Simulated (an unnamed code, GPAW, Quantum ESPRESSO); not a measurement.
# The valence band of SnS as photoemission sees it, part 4 of 8

Aim: the valence spectrum of SnS from He I to hard X-rays, and which orbitals make each feature.

What experiments report for this system:
- Spin–orbit splitting, Sn 3d core-level splitting (3d3/2 - 3d5/2): 8.5 eV (XPS, Al Kalpha; single crystal exfoliated in UHV; 300 K; atomic-like core-level splitting, not a band splitting). “Linear dichroism of the optical properties of SnS and SnSe van der Waals crystals”, 2024, arxiv:2409.17412.

unnamed code, Quantum ESPRESSO 7.5 and GPAW 26.7.0; DFT, PBE, plane-wave PAW, default files, scalar-relativistic (the session's first sound run).

So far. Step 4 (With LDA): At this level the gap is 0.77 eV on the path. Step 5 (With PBEsol): At this level the gap is 0.74 eV on the path.

### 6. Quantum ESPRESSO: self-consistent run

This step: DFT, PBE, plane waves, ultrasoft GBRV pseudopotentials, scalar-relativistic (Quantum ESPRESSO 7.5).

The main run's cell is run in Quantum ESPRESSO, with other potentials, to see which digits hang on the program.

Input file scf.in:

```
&control
  calculation = 'scf'
  prefix = 'pes'
  outdir = './tmp'
  pseudo_dir = './pp'
  tprnfor = .true.
  tstress = .true.
/
&system
  ibrav = 0
  nat = 8
  ntyp = 2
  ecutwfc = 40.0
  ecutrho = 200.0
  occupations = 'smearing'
  nbnd = 60
  smearing = 'fd'
  degauss = 0.00147
/
&electrons
  conv_thr = 8e-09
  mixing_beta = 0.5
  electron_maxstep = 120
/
ATOMIC_SPECIES
Sn 118.7100 sn_pbe_v1.4.uspp.F.UPF
S 32.0600 s_pbe_v1.4.uspp.F.UPF
CELL_PARAMETERS angstrom
 11.200000000 0.000000000 0.000000000
 0.000000000 3.987000000 0.000000000
 0.000000000 0.000000000 4.334000000
ATOMIC_POSITIONS crystal
Sn 0.880600000 0.750000000 0.880200000
Sn 0.619400000 0.250000000 0.380200000
Sn 0.380600000 0.750000000 0.619800000
Sn 0.119400000 0.250000000 0.119800000
S 0.149200000 0.750000000 0.520700000
S 0.350800000 0.250000000 0.020700000
S 0.649200000 0.750000000 0.979300000
S 0.850800000 0.250000000 0.479300000
K_POINTS automatic
2 6 6 0 0 0
```

Command:

```bash
> OMP_NUM_THREADS=1 mpirun -n 2 pw.x -nk 2 -in scf.in > scf.out
```

Log:

```text
Program PWSCF v.7.5 starts

     This program is part of the open-source Quantum ESPRESSO suite
     for quantum simulation of materials; please cite
         "P. Giannozzi et al., J. Phys.:Condens. Matter 21 395502 (2009);
         "P. Giannozzi et al., J. Phys.:Condens. Matter 29 465901 (2017);
         "P. Giannozzi et al., J. Chem. Phys. 152 154105 (2020);
          URL
     in publications or presentations arising from this work. More details at

     Parallel version (MPI & OpenMP), running on       2 processor cores
     Number of MPI processes:                 2
     Threads/MPI process:                     1

     MPI processes distributed on     1 nodes
     34388 MiB available memory on the printing compute node when the environment starts

     Current dimensions of program PWSCF are:
     Max number of different atomic species (ntypx) = 10
     Max number of k-points (npk) =  40000
     Max angular momentum in pseudopotentials (lmaxx) =  4
     Message from routine setup:
     using ibrav=0 with symmetry is DISCOURAGED, use correct ibrav instead

     K-points division:     npool     =       2
     Subspace diagonalization in iterative solution of the eigenvalue problem:
     a serial algorithm will be used

     G-vector sticks info
     --------------------
     sticks:   dense  smooth     PW     G-vecs:    dense   smooth      PW
     Sum        2527    2043    615                62343    44619    7289

     Using Slab Decomposition

     bravais-lattice index     =            0
     lattice parameter (alat)  =      21.1649  a.u.
     unit-cell volume          =    1306.0198 (a.u.)^3
     number of atoms/cell      =            8
     number of atomic types    =            2
     number of electrons       =        80.00
     number of Kohn-Sham states=           60
     kinetic-energy cutoff     =      40.0000  Ry
     charge density cutoff     =     200.0000  Ry
     scf convergence threshold =      8.0E-09
     mixing beta               =       0.5000
     number of iterations used =            8  plain     mixing
     Exchange-correlation=  SLA  PW   PBX  PBC
                           (   1   4   3   4   0   0   0)

     celldm(1)=  21.164933  celldm(2)=   0.000000  celldm(3)=   0.000000
     celldm(4)=   0.000000  celldm(5)=   0.000000  celldm(6)=   0.000000

     crystal axes: (cart. coord. in units of alat)
               a(1) = (   1.000000   0.000000   0.000000 )
               a(2) = (   0.000000   0.355982   0.000000 )
               a(3) = (   0.000000   0.000000   0.386964 )

     reciprocal axes: (cart. coord. in units 2 pi/alat)
               b(1) = (  1.000000  0.000000  0.000000 )
               b(2) = (  0.000000  2.809130  0.000000 )
               b(3) = (  0.000000  0.000000  2.584218 )

     PseudoPot. # 1 for Sn read from file:
     ./pp/sn_pbe_v1.4.uspp.F.UPF
     Pseudo is Ultrasoft + core correction, Zval = 14.0
     Generated by new atomic code, or converted to UPF format
     Using radial grid of  891 points,  6 beta functions with:
                l(1) =   0
                l(2) =   0
                l(3) =   1
                l(4) =   1
                l(5) =   2
                l(6) =   2
     Q(r) pseudized with  8 coefficients,  rinner =    1.350   1.350   1.350
                                                       1.350   1.350

     PseudoPot. # 2 for S  read from file:
     ./pp/s_pbe_v1.4.uspp.F.UPF
     Pseudo is Ultrasoft + core correction, Zval =  6.0
     Generated by new atomic code, or converted to UPF format
     Using radial grid of  907 points,  6 beta functions with:
                l(1) =   0
                l(2) =   0
                l(3) =   1
                l(4) =   1
                l(5) =   2
                l(6) =   2
     Q(r) pseudized with  8 coefficients,  rinner =    1.300   1.300   1.300
                                                       1.300   1.300

     atomic species   valence    mass     pseudopotential
     Sn               14.00   118.71000     Sn( 1.00)
     S                 6.00    32.06000     S ( 1.00)

      8 Sym. Ops., with inversion, found ( 6 have fractional translation)

   Cartesian axes

     site n.     atom                  positions (alat units)
         1        Sn     tau(   1) = (   0.8806000   0.2669866   0.3406060  )
         2        Sn     tau(   2) = (   0.6194000   0.0889955   0.1471238  )
         3        Sn     tau(   3) = (   0.3806000   0.2669866   0.2398405  )
         4        Sn     tau(   4) = (   0.1194000   0.0889955   0.0463583  )
         5        S      tau(   5) = (   0.1492000   0.2669866   0.2014923  )
         6        S      tau(   6) = (   0.3508000   0.0889955   0.0080102  )
         7        S      tau(   7) = (   0.6492000   0.2669866   0.3789541  )
         8        S      tau(   8) = (   0.8508000   0.0889955   0.1854720  )

     number of k points=    32  Fermi-Dirac smearing, width (Ry)=  0.0015
                       cart. coord. in units 2pi/alat
        k(    1) = (   0.0000000   0.0000000   0.0000000), wk =   0.0277778
        k(    2) = (   0.0000000   0.0000000   0.4307030), wk =   0.0555556
        k(    3) = (   0.0000000   0.0000000   0.8614059), wk =   0.0555556
        k(    4) = (   0.0000000   0.0000000  -1.2921089), wk =   0.0277778
        k(    5) = (   0.0000000   0.4681883   0.0000000), wk =   0.0555556
        k(    6) = (   0.0000000   0.4681883   0.4307030), wk =   0.1111111
        k(    7) = (   0.0000000   0.4681883   0.8614059), wk =   0.1111111
        k(    8) = (   0.0000000   0.4681883  -1.2921089), wk =   0.0555556
        k(    9) = (   0.0000000   0.9363766   0.0000000), wk =   0.0555556
        k(   10) = (   0.0000000   0.9363766   0.4307030), wk =   0.1111111
        k(   11) = (   0.0000000   0.9363766   0.8614059), wk =   0.1111111
        k(   12) = (   0.0000000   0.9363766  -1.2921089), wk =   0.0555556
        k(   13) = (   0.0000000  -1.4045648   0.0000000), wk =   0.0277778
        k(   14) = (   0.0000000  -1.4045648   0.4307030), wk =   0.0555556
        k(   15) = (   0.0000000  -1.4045648   0.8614059), wk =   0.0555556
        k(   16) = (   0.0000000  -1.4045648  -1.2921089), wk =   0.0277778
[...]
k(   25) = (  -0.5000000   0.9363766   0.0000000), wk =   0.0555556
        k(   26) = (  -0.5000000   0.9363766   0.4307030), wk =   0.1111111
        k(   27) = (  -0.5000000   0.9363766   0.8614059), wk =   0.1111111
        k(   28) = (  -0.5000000   0.9363766  -1.2921089), wk =   0.0555556
        k(   29) = (  -0.5000000  -1.4045648   0.0000000), wk =   0.0277778
[...]
estimated scf accuracy    <       0.00000001 Ry

     iteration # 11     ecut=    40.00 Ry     beta= 0.50
     Davidson diagonalization with overlap
     ethr =  1.43E-11,  avg # of iterations =  3.0

     End of self-consistent calculation

          k = 0.0000 0.0000 0.0000 (  5561 PWs)   bands (ev):

   -13.0024 -12.9856 -12.9810 -12.9741 -12.9694 -12.9643 -12.9635 -12.9585
   -12.9572 -12.9560 -12.9525 -12.9411 -12.9386 -12.9329 -12.9116 -12.9113
   -12.8993 -12.8983 -12.8927 -12.8807  -5.5664  -5.2442  -4.3027  -3.8072
     1.0445   2.1192   2.7335   3.5974   3.6174   4.6562   4.7568   4.8387
     5.1108   5.1499   5.8710   6.1601   6.3814   7.1047   7.4987   7.7609
     9.2281  11.2201  11.2619  11.3287  11.6439  12.0235  12.4273  13.2336
    13.3252  13.5785  13.9240  14.5522  14.6972  14.8409  15.1948  15.5557
    15.5586  16.6059  16.8643  16.8759

          k = 0.0000 0.0000 0.4307 (  5591 PWs)   bands (ev):

   -13.0002 -12.9844 -12.9814 -12.9738 -12.9711 -12.9668 -12.9639 -12.9592
   -12.9540 -12.9517 -12.9516 -12.9415 -12.9374 -12.9329 -12.9128 -12.9092
   -12.9003 -12.9000 -12.8919 -12.8814  -5.4372  -5.1244  -4.2927  -3.8487
     0.6517   1.8567   2.3059   2.9593   3.4175   4.8629   4.9207   5.2954
     5.3751   5.8035   5.9529   6.4134   6.5397   7.1800   7.6208   7.7609
     9.4027  10.3893  11.3153  11.3644  11.3840  11.5077  12.5734  12.7021
    12.7430  13.4701  13.8461  13.9323  14.3442  14.9386  15.1235  15.5100
    15.6753  16.4280  16.7594  17.3031

          k = 0.0000 0.0000 0.8614 (  5598 PWs)   bands (ev):

   -12.9948 -12.9836 -12.9813 -12.9744 -12.9739 -12.9716 -12.9647 -12.9616
   -12.9492 -12.9458 -12.9431 -12.9430 -12.9366 -12.9328 -12.9122 -12.9064
[...]
16.2568  16.2944  16.9659  17.2637

          k = 0.0000 0.0000-1.2921 (  5600 PWs)   bands (ev):

[...]
16.6347  16.6347  17.6394  17.6395

          k = 0.0000 0.4682 0.0000 (  5587 PWs)   bands (ev):

[...]
15.1710  16.5755  17.1838  17.2586

          k = 0.0000 0.4682 0.4307 (  5587 PWs)   bands (ev):

[...]
15.8880  16.7486  16.8090  17.1526

          k = 0.0000 0.4682 0.8614 (  5602 PWs)   bands (ev):

[...]
16.2132  16.8837  17.0761  17.8198

          k = 0.0000 0.4682-1.2921 (  5600 PWs)   bands (ev):

[...]
17.5385  17.5385  17.9048  17.9048

          k = 0.0000 0.9364 0.0000 (  5585 PWs)   bands (ev):

[...]
16.4699  16.7183  16.9283  17.2212

          k = 0.0000 0.9364 0.4307 (  5575 PWs)   bands (ev):

[...]
16.4467  16.6191  17.0820  17.5859

          k = 0.0000 0.9364 0.8614 (  5582 PWs)   bands (ev):

[...]
17.4369  17.7492  17.8854  17.9566

          k = 0.0000 0.9364-1.2921 (  5570 PWs)   bands (ev):

[...]
18.1531  18.1532  18.6710  18.6714

          k = 0.0000-1.4046 0.0000 (  5556 PWs)   bands (ev):

[...]
17.5927  17.5927  17.9470  17.9470

          k = 0.0000-1.4046 0.4307 (  5570 PWs)   bands (ev):

[...]
17.8418  17.8419  18.1224  18.1224

          k = 0.0000-1.4046 0.8614 (  5542 PWs)   bands (ev):

[...]
17.8464  17.8464  19.1044  19.1045

          k = 0.0000-1.4046-1.2921 (  5556 PWs)   bands (ev):

[...]
18.0716  18.0716  18.5556  18.5557

          k =-0.5000 0.0000 0.0000 (  5578 PWs)   bands (ev):

[...]
k =-0.5000 0.0000 0.4307 (  5596 PWs)   bands (ev):

[...]
k =-0.5000 0.0000 0.8614 (  5580 PWs)   bands (ev):

[...]
k =-0.5000 0.0000-1.2921 (  5604 PWs)   bands (ev):

[...]
k =-0.5000 0.4682 0.0000 (  5594 PWs)   bands (ev):

[...]
k =-0.5000 0.4682 0.4307 (  5586 PWs)   bands (ev):

[...]
k =-0.5000 0.4682 0.8614 (  5566 PWs)   bands (ev):

[...]
k =-0.5000 0.4682-1.2921 (  5592 PWs)   bands (ev):

[...]
k =-0.5000 0.9364 0.0000 (  5588 PWs)   bands (ev):

[...]
16.4659  16.4659  17.5471  17.5472

          k =-0.5000 0.9364 0.4307 (  5572 PWs)   bands (ev):

[...]
16.6891  16.6891  16.9924  16.9925

          k =-0.5000 0.9364 0.8614 (  5578 PWs)   bands (ev):

[...]
17.6294  17.6294  17.8126  17.8127

          k =-0.5000 0.9364-1.2921 (  5572 PWs)   bands (ev):

[...]
17.4464  17.4464  18.6144  18.6152

          k =-0.5000-1.4046 0.0000 (  5580 PWs)   bands (ev):

[...]
17.2442  17.2442  17.2442  17.2442

          k =-0.5000-1.4046 0.4307 (  5572 PWs)   bands (ev):

[...]
17.9170  17.9170  17.9170  17.9170

          k =-0.5000-1.4046 0.8614 (  5568 PWs)   bands (ev):

[...]
14.0305  14.0305  14.0305  14.0305  15.5746  15.5746  15.5746  15.5746
    17.8962  17.8962  17.8962  17.8962

          k =-0.5000-1.4046-1.2921 (  5584 PWs)   bands (ev):

   -12.9985 -12.9985 -12.9985 -12.9985 -12.9601 -12.9601 -12.9601 -12.9601
   -12.9436 -12.9436 -12.9436 -12.9436 -12.9197 -12.9197 -12.9197 -12.9197
   -12.8893 -12.8893 -12.8893 -12.8893  -4.0254  -4.0254  -4.0254  -4.0254
     1.4867   1.4867   1.4867   1.4867   3.6193   3.6193   3.6193   3.6193
     4.3960   4.3960   4.3960   4.3960   6.6379   6.6379   6.6379   6.6379
    10.9385  10.9385  10.9385  10.9385  12.8130  12.8130  12.8130  12.8130
    14.7993  14.7993  14.7993  14.7993  15.5344  15.5344  15.5344  15.5344
    18.0612  18.0612  18.0612  18.0612

     the Fermi energy is     8.6696 ev

!    total energy              =    -733.60625550 Ry
     estimated scf accuracy    <          2.5E-09 Ry
     smearing contrib. (-TS)   =      -0.00000000 Ry
     internal energy E=F+TS    =    -733.60625550 Ry

     The total energy is F=E-TS. E is the sum of the following terms:
     one-electron contribution =    -251.55461789 Ry
     hartree contribution      =     176.14177403 Ry
     xc contribution           =    -205.77466338 Ry
     ewald contribution        =    -452.41874826 Ry

     convergence has been achieved in  11 iterations

     Forces acting on atoms (cartesian axes, Ry/au):

     atom    1 type  1   force =     0.00404167   -0.00000000    0.00259055
     atom    2 type  1   force =    -0.00404167   -0.00000000    0.00259055
     atom    3 type  1   force =     0.00404167    0.00000000   -0.00259055
     atom    4 type  1   force =    -0.00404167    0.00000000   -0.00259055
     atom    5 type  2   force =    -0.00334221   -0.00000000    0.00249894
     atom    6 type  2   force =     0.00334221    0.00000000    0.00249894
     atom    7 type  2   force =    -0.00334221    0.00000000   -0.00249894
     atom    8 type  2   force =     0.00334221    0.00000000   -0.00249894

     Total force =     0.012722     Total SCF correction =     0.000140

     Computing stress (Cartesian axis) and pressure

          total   stress  (Ry/bohr**3)                   (kbar)     P=       23.19
   0.00017277   0.00000000   0.00000000           25.41        0.00        0.00
   0.00000000   0.00015541   0.00000000            0.00       22.86        0.00
   0.00000000   0.00000000   0.00014484            0.00        0.00       21.31

     XML data file, charge density, pseudopotentials, collected wavefunctions

     Called by init_run:

     Called by electrons:

     Called by c_bands:

     Called by *egterg:

     Called by h_psi:

     General routines

     Parallel routines

=------------------------------------------------------------------------------=
   JOB DONE.
=------------------------------------------------------------------------------=
```

Numbers from this step:

* free energy: -9981.2216 eV
* Fermi energy: 8.670 eV
* pressure: 2.319 GPa
* gap on the k-mesh: 0.8431 eV

At this level the gap is 0.84 eV on the k-mesh of the self-consistent run, which can miss the band edges.

[end of part 4 of 8]

[Logs are printed without paths, hosts, clocks, repeated set-up lines and the standing remarks that a program may print on its own settings, such as how far it seeks lower states.]

[Hosts, paths, dates, database ids (printed as entryN), source tags and the programs' standing remarks are cut or masked in the printed files.]

[Maps of the electrostatic potential energy from the unnamed code leave out the sawtooth potential of an applied field or a dipole correction, so their vacuum need not be flat; work functions include it.]

[Peak lists hold at most the 14 tallest peaks of each spectrum; further lines can be left out.]
